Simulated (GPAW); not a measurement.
## Cost against accuracy in the optics of NaCl

How far do the settings move the optical read-outs of NaCl? The cell comes from an older database entry, whose edges can differ from later determinations, mostly by under a per cent.

Program: GPAW 26.7.0. Level of theory: DFT, LDA, plane-wave PAW (GPAW data sets), scalar-relativistic, RPA, optical limit. Results are calculated unless marked as measured.

The database entry behind the starting cell differs from later determinations by our own check (an axis about 0.4 % short against later determinations), so it need not match the best structure at ambient conditions.

## Step 1: Set-up

Symmetry: Fm-3m, No. 225, cubic system. Conventional cell: a = 5.620 Å, b = 5.620 Å, c = 5.620 Å, α = 90.00°, β = 90.00°, γ = 90.00°. Nearest to Cl lie 6 Na at 2.81 Å. Na has 6 Cl at 2.81 Å nearest. Farther neighbours and most contacts between anions are not listed.

## Step 2: Ground state

First the ground state: is it a metal or has it a gap?

This step: DFT, LDA, plane-wave PAW (GPAW data sets), scalar-relativistic, ground state (GPAW 26.7.0).

File gs.py:

```python
from ase import Atoms
from ase.dft.bandgap import bandgap
from gpaw import GPAW, PW, FermiDirac

atoms = Atoms(['Cl', 'Na'],
              cell=[[0.000000000000, 2.810000000000, 2.810000000000],
                    [2.810000000000, 0.000000000000, 2.810000000000],
                    [2.810000000000, 2.810000000000, 0.000000000000]],
              scaled_positions=[[0.500000000000, 0.500000000000, 0.500000000000],
                                [0.000000000000, 0.000000000000, 0.000000000000]],
              pbc=[True, True, True])
atoms.calc = GPAW(mode=PW(500), xc='LDA', kpts={'size': (7, 7, 7), 'gamma': True},
                  occupations=FermiDirac(0.05), maxiter=150, txt='gs.txt')
print('energy (eV)', atoms.get_potential_energy())
print('Fermi level (eV)', atoms.calc.get_fermi_level())
print('valence electrons', atoms.calc.get_number_of_electrons())
print('gap (eV)', bandgap(atoms.calc, output=None)[0])
print('direct gap (eV)', bandgap(atoms.calc, direct=True, output=None)[0])
atoms.calc.write('gs.gpw')
```

Run with:

```
$ OMP_NUM_THREADS=1 python gs.py
```

Numbers of over 12 decimals in the logs are rounded to 6 here.

Log:

```text
__  _  _
 | _ |_)|_||  |
 |__||  | ||/\| - 26.7.0

Versions:
  Python: 3.12.14
  ASE:    3.29.0
  Numpy:  2.5.5
  Scipy:  1.18.1
  Libxc:  7.0.0

Input parameters:
  mode=PW(ecut=500.0),
  kpts=MonkhorstPack(size=(7, 7, 7), gamma=True),
  maxiter=150,
  occupations=Occupations(name='fermi-dirac', width=0.05, fixmagmom=False),
  xc=XC(name='LDA')

Diagonalizing LCAO Hamiltonian
Converting LCAO to pw mode

[...]
|          1 |       -21.477 |     2.000 |
|          2 |       -21.477 |     2.000 |
[...]
|          9 |        16.120 |     0.000 |
|         10 |        16.120 |     0.000 |

Gap: 4.739 eV
Transition (v -> c):
  (s=0, k=0, n=6, [0.00, 0.00, 0.00]) -> (s=0, k=0, n=7, [0.00, 0.00, 0.00])
No difference between direct/indirect transitions

--- standard output ---
energy (eV) -7.363708
Fermi level (eV) 1.296952
valence electrons 14.0
gap (eV) 4.739127
direct gap (eV) 4.739127
[key lines of the parts left out:]
Converged in 8 steps
Free energy:      -7.363708
dipole moment: (-5.290378, -5.290378, -5.290378)  # |e|*Ang
```

It took 5.6 s on 1 thread of Arm Neoverse V1, shared host; peak memory 0.13 GiB.

Read-outs, printed or worked out from the files:

| Quantity | Value |
| --- | --- |
| energy | -7.364 eV |
| Fermi energy | 1.297 eV |
| gap on the k-mesh | 4.739 eV |
| direct gap on the mesh | 4.739 eV |
| electrons | 14 |

There is a gap, 4.74 eV on this mesh (points off the mesh can give less), so no carriers' term is needed.

## Step 3: Bands for the response

The response needs many more empty bands than the density does.

This step: DFT, LDA, plane-wave PAW (GPAW data sets), scalar-relativistic, bands at fixed density (GPAW 26.7.0).

File nscf.py:

```python
from ase.dft.bandgap import bandgap
from gpaw import GPAW, FermiDirac

calc = GPAW('gs.gpw').fixed_density(kpts={'size': (16, 16, 16), 'gamma': True}, nbands=37, convergence={'bands': 31},
                                    occupations=FermiDirac(0.001), txt='nscf.txt')
print('gap (eV)', bandgap(calc, output=None)[0])
print('direct gap (eV)', bandgap(calc, direct=True, output=None)[0])
print('top band over the Fermi level (eV)', min(calc.get_eigenvalues(kpt=k)[30] for k in range(len(calc.get_ibz_k_points()))) - calc.get_fermi_level())
calc.write('full.gpw', mode='all')
```

Run with:

```
$ OMP_NUM_THREADS=1 python nscf.py
```

Log:

```text
Diagonalizing LCAO Hamiltonian
Converting LCAO to pw mode
convergence criteria:
- Maximum integral of absolute [eigenst]ate change: 4e-08 eV^2 / valence electron
maximum number of iterations: 150

SCF iterations
|iter     |      energy | eigst |  dens |
|iter:   1||             | +3.50 |       |
|iter:   2||             | +1.90 |       |
|iter:   3||             | +0.13 |       |
[...]
|iter:   9||             | -6.15 |       |
|iter:  10||             | -6.80 |       |
|iter:  11||             | -7.44c|       |
SCF steps: 11
  __  _  _
 | _ |_)|_||  |
 |__||  | ||/\| - 26.7.0

Versions:
  Python: 3.12.14
  ASE:    3.29.0
  Numpy:  2.5.5
  Scipy:  1.18.1
  Libxc:  7.0.0

Input parameters:
  mode=PW(ecut=500.0),
  convergence={'bands': 31},
  gpts=array([21, 21, 21]),
  kpts=MonkhorstPack(size=(16, 16, 16), gamma=True),
  maxiter=150,
  nbands=37,
  occupations=Occupations(name='fermi-dirac', width=0.001, fixmagmom=False),
  parallel={},
  xc=XC(name='LDA')

--- standard output ---
gap (eV) 4.739127
direct gap (eV) 4.739127
top band over the Fermi level (eV) 30.948696
```

Run time: 2.2 min. Hardware: 1 thread; peak memory 0.27 GiB.

## Step 4: Dielectric function, RPA

Local fields let the induced charge screen the field inside the cell, which as a rule lowers ε, most along directions where the density is uneven.

This step: DFT, LDA, plane-wave PAW (GPAW data sets), scalar-relativistic, RPA, optical limit (GPAW 26.7.0).

File df.py:

```python
from gpaw.response.df import DielectricFunction

df = DielectricFunction('full.gpw', frequencies={'type': 'nonlinear', 'domega0': 0.03, 'omega2': 8},
                        ecut=50,
                        eta=0.15,
                        nbands=31,
                        txt='df.txt')
for direction in ['x']:
    df.get_dielectric_function(xc='RPA', direction=direction, filename=f'df_{direction}.csv')
```

Run with:

```
$ OMP_NUM_THREADS=1 python df.py
```

Log:

```text
Using integrator: PointIntegrator
NonLinearFrequencyDescriptor(from 0.000 to 59.487 eV, 487 points)
Nonperiodic BCs:  [False False False]
Using integrator: PointIntegrator
NonLinearFrequencyDescriptor(from 0.000 to 59.487 eV, 487 points)
Nonperiodic BCs:  [False False False]

Calculating chi0 body with:
    Ground state adapter containing:
    Number of spins: 1
    Number of kpoints: 4096
    Number of irreducible kpoints: 145
    Number of completely occupied states: 7
    Number of partially occupied states: 7

    Linear response parametrization:
    q_c: [0.0, 0.0, 0.0]
[...]
Calculating chi0 optical extensions with:
    Ground state adapter containing:
    Number of spins: 1
    Number of kpoints: 4096
    Number of irreducible kpoints: 145
    Number of completely occupied states: 7
    Number of partially occupied states: 7

    Linear response parametrization:
    Number of frequency points: 487
    Planewave cutoff: 50.0
    Number of bands: 31
    Number of planewaves: 27
    Broadening (eta): 0.15
Integrating chi0 head and wings.

Symmetries of q_c:
    Direct symmetries (Uq -> q): 48
    Indirect symmetries (TUq -> q): 0
In total 48 allowed symmetries.

145 groups of equivalent kpoints. 96.4599609375% reduction.

Integral kind: spectral function wings
```

Wall time 17 s (1 thread); peak memory 0.22 GiB.

This step gave:

| Property | Result |
| --- | --- |
| electronic dielectric constant ε∞, mean over x, y and z (by symmetry where fewer were run) | 2.442 |
| main peak of Im epsilon, first axis | 8.378 eV |
| centre of weight of the strongest loss peak in the window | 17.18 eV |

Values under the direct gap are tails of Lorentzian lines. Im ε, E ∥ x against photon energy; read off at these points:

photon energy (eV), Im ε, E ∥ x and a bar:
```
     0.00       0.00 
     0.50       0.00 
     1.00       0.01 
     1.50       0.01 
     2.00       0.01 
     2.50       0.02 
     3.00       0.02 
     3.50       0.03 
     4.00       0.05 #
     4.50       0.11 #
     5.00       0.43 ####
     5.50       0.69 #######
     6.00       0.88 #########
     6.50       1.12 ###########
     7.00       1.68 #################
     7.50       2.34 #######################
     8.00       2.79 ############################
     8.39       3.03 ##############################
     8.50       2.91 #############################
     9.00       2.12 #####################
     9.50       1.77 ##################
    10.00       1.88 ###################
    10.50       2.16 #####################
    11.00       2.33 #######################
    11.25       2.42 ########################
    11.50       2.30 #######################
    12.00       1.99 ####################
    12.50       1.61 ################
    13.00       1.38 ##############
    13.50       1.52 ###############
    14.00       1.09 ###########
    14.50       0.87 #########
    15.00       0.87 #########
    15.50       0.67 #######
    16.00       0.64 ######
    16.50       0.61 ######
    17.00       0.57 ######
    17.50       0.50 #####
    18.00       0.56 ######
    18.50       0.62 ######
    19.00       0.62 ######
    19.50       0.53 #####
    20.00       0.53 #####
    20.50       0.51 #####
    21.00       0.56 ######
    21.50       0.46 #####
    22.00       0.37 ####
    22.50       0.29 ###
    23.00       0.30 ###
    23.50       0.36 ####
    24.00       0.32 ###
    24.50       0.32 ###
```

The most distinct maxima of the Im ε, E ∥ x lie at 8.39 and 11.25 eV, the highest at 8.39 eV. 

## Step 5: Coarser mesh, 8×8×8

The spectrum is a sum over the zone, so the mesh is the first thing to converge.

This step: DFT, LDA, plane-wave PAW (GPAW data sets), scalar-relativistic, bands at fixed density (GPAW 26.7.0).

Changes to nscf.py since step 3:

```diff
@@ -3,3 +3,3 @@
 
-calc = GPAW('gs.gpw').fixed_density(kpts={'size': (16, 16, 16), 'gamma': True}, nbands=37, convergence={'bands': 31},
+calc = GPAW('gs.gpw').fixed_density(kpts={'size': (8, 8, 8), 'gamma': True}, nbands=37, convergence={'bands': 31},
                                     occupations=FermiDirac(0.001), txt='nscf.txt')
```

Run with:

```
$ OMP_NUM_THREADS=1 python nscf.py
```

Log:

```text
Diagonalizing LCAO Hamiltonian
Converting LCAO to pw mode
convergence criteria:
- Maximum integral of absolute [eigenst]ate change: 4e-08 eV^2 / valence electron
maximum number of iterations: 150

SCF iterations
|iter     |      energy | eigst |  dens |
|iter:   1||             | +3.50 |       |
|iter:   2||             | +1.91 |       |
|iter:   3||             | +0.16 |       |
[...]
|iter:   9||             | -6.41 |       |
|iter:  10||             | -7.02 |       |
|iter:  11||             | -7.62c|       |
SCF steps: 11
  __  _  _
 | _ |_)|_||  |
 |__||  | ||/\| - 26.7.0

Versions:
  Python: 3.12.14
  ASE:    3.29.0
  Numpy:  2.5.5
  Scipy:  1.18.1
  Libxc:  7.0.0

Input parameters:
  mode=PW(ecut=500.0),
  convergence={'bands': 31},
  gpts=array([21, 21, 21]),
  kpts=MonkhorstPack(size=(8, 8, 8), gamma=True),
  maxiter=150,
  nbands=37,
  occupations=Occupations(name='fermi-dirac', width=0.001, fixmagmom=False),
  parallel={},
  xc=XC(name='LDA')

--- standard output ---
gap (eV) 4.739127
direct gap (eV) 4.739127
top band over the Fermi level (eV) 30.948696
```

The job ended after 27 s (1 thread; peak memory 0.16 GiB).

Against step 3 (now k-mesh 8×8×8), the gap on the k-mesh stays at 4.74 eV.

## Step 6: Dielectric function on the coarser mesh, 8×8×8

A change of the response mesh tests the sum over the zone.

This step: DFT, LDA, plane-wave PAW (GPAW data sets), scalar-relativistic, RPA, optical limit (GPAW 26.7.0).

df.py is that of step 4.

Run with:

```
$ OMP_NUM_THREADS=1 python df.py
```

Log:

```text
Using integrator: PointIntegrator
NonLinearFrequencyDescriptor(from 0.000 to 59.487 eV, 487 points)
Nonperiodic BCs:  [False False False]
Using integrator: PointIntegrator
NonLinearFrequencyDescriptor(from 0.000 to 59.487 eV, 487 points)
Nonperiodic BCs:  [False False False]

Calculating chi0 body with:
    Ground state adapter containing:
    Number of spins: 1
    Number of kpoints: 512
    Number of irreducible kpoints: 29
    Number of completely occupied states: 7
    Number of partially occupied states: 7

    Linear response parametrization:
    q_c: [0.0, 0.0, 0.0]
[...]
Calculating chi0 optical extensions with:
    Ground state adapter containing:
    Number of spins: 1
    Number of kpoints: 512
    Number of irreducible kpoints: 29
    Number of completely occupied states: 7
    Number of partially occupied states: 7

    Linear response parametrization:
    Number of frequency points: 487
    Planewave cutoff: 50.0
    Number of bands: 31
    Number of planewaves: 27
    Broadening (eta): 0.15
Integrating chi0 head and wings.

Symmetries of q_c:
    Direct symmetries (Uq -> q): 48
    Indirect symmetries (TUq -> q): 0
In total 48 allowed symmetries.

29 groups of equivalent kpoints. 94.3359375% reduction.

Integral kind: spectral function wings
```

It took 5 s on 1 thread; peak memory 0.21 GiB.

This step gave:

| Item | Value |
| --- | --- |
| centre of weight of the strongest loss peak in the window | 16.67 eV |

The sum runs over mesh points 0.24 Å⁻¹ apart with no interpolation, so peaks are partly noise of the mesh and static values carry its error.

The Im ε has structure finer than the step of the table below, so its rows give means over 1 eV, whole bins alone (the curve runs from 0 to 25.0 eV). Peaks (eV: height): base run 8.4: 3.03, 11.3: 2.42; dielectric function on the coarser mesh, 8×8×8 6.5: 1.73, 8.5: 3.21, 11.6: 2.50.

The runs together. Im ε against photon energy; means over each step:

| photon energy (eV) | base run | dielectric function on the coarser mesh, 8×8×8 |
| --- | --- | --- |
| 1 | 0.00558 | 0.00559 |
| 2 | 0.0126 | 0.0126 |
| 3 | 0.0242 | 0.0242 |
| 4 | 0.0566 | 0.0592 |
| 5 | 0.413 | 0.436 |
| 6 | 0.937 | 0.962 |
| 7 | 1.75 | 1.71 |
| 8 | 2.73 | 2.69 |
| 9 | 2.19 | 2.28 |
| 10 | 1.88 | 1.81 |
| 11 | 2.32 | 2.32 |
| 12 | 1.96 | 1.95 |
| 13 | 1.46 | 1.50 |
| 14 | 1.11 | 1.07 |
| 15 | 0.804 | 0.861 |
| 16 | 0.648 | 0.601 |
| 17 | 0.564 | 0.561 |
| 18 | 0.550 | 0.579 |
| 19 | 0.611 | 0.570 |
| 20 | 0.515 | 0.550 |
| 21 | 0.527 | 0.508 |
| 22 | 0.363 | 0.368 |
| 23 | 0.313 | 0.320 |
| 24 | 0.336 | 0.318 |

ε∞ stays at 2.44 and the centre of weight of the strongest loss peak goes from 17.2 to 16.7 eV, in 22 % of the base run's time with the bands' step included (this step alone took 5 s, against 17 s).

## Step 7: Summary of results

```
electronic dielectric constant ε∞, mean over x, y and z (by symmetry where fewer were run) (RPA) : 2.44
main peak of Im epsilon, first axis                                                              : 8.38 eV
centre of weight of the strongest loss peak in the window, first axis                            : 17.2 eV
```

ε∞ changes by under 1 % in “dielectric function on the coarser mesh, 8×8×8”. On the mesh the gap is 4.74 eV and the least direct gap 4.74 eV. Excitons and phonon-assisted transitions are missing; LDA gaps are as a rule too small, which pulls the onset down and ε∞ up. The sum runs over mesh points, so small or evenly spaced maxima can still be ripples of the mesh.

[Machine, clock and banner lines and Python warnings are left out of the logs.]

[Logs are printed without paths, hosts, clocks, repeated set-up lines and the standing remarks that a program may print on its own settings, such as how far it seeks lower states.]

[Hosts, paths, dates, database ids (printed as entryN), source tags and the programs' standing remarks are cut or masked in the printed files.]
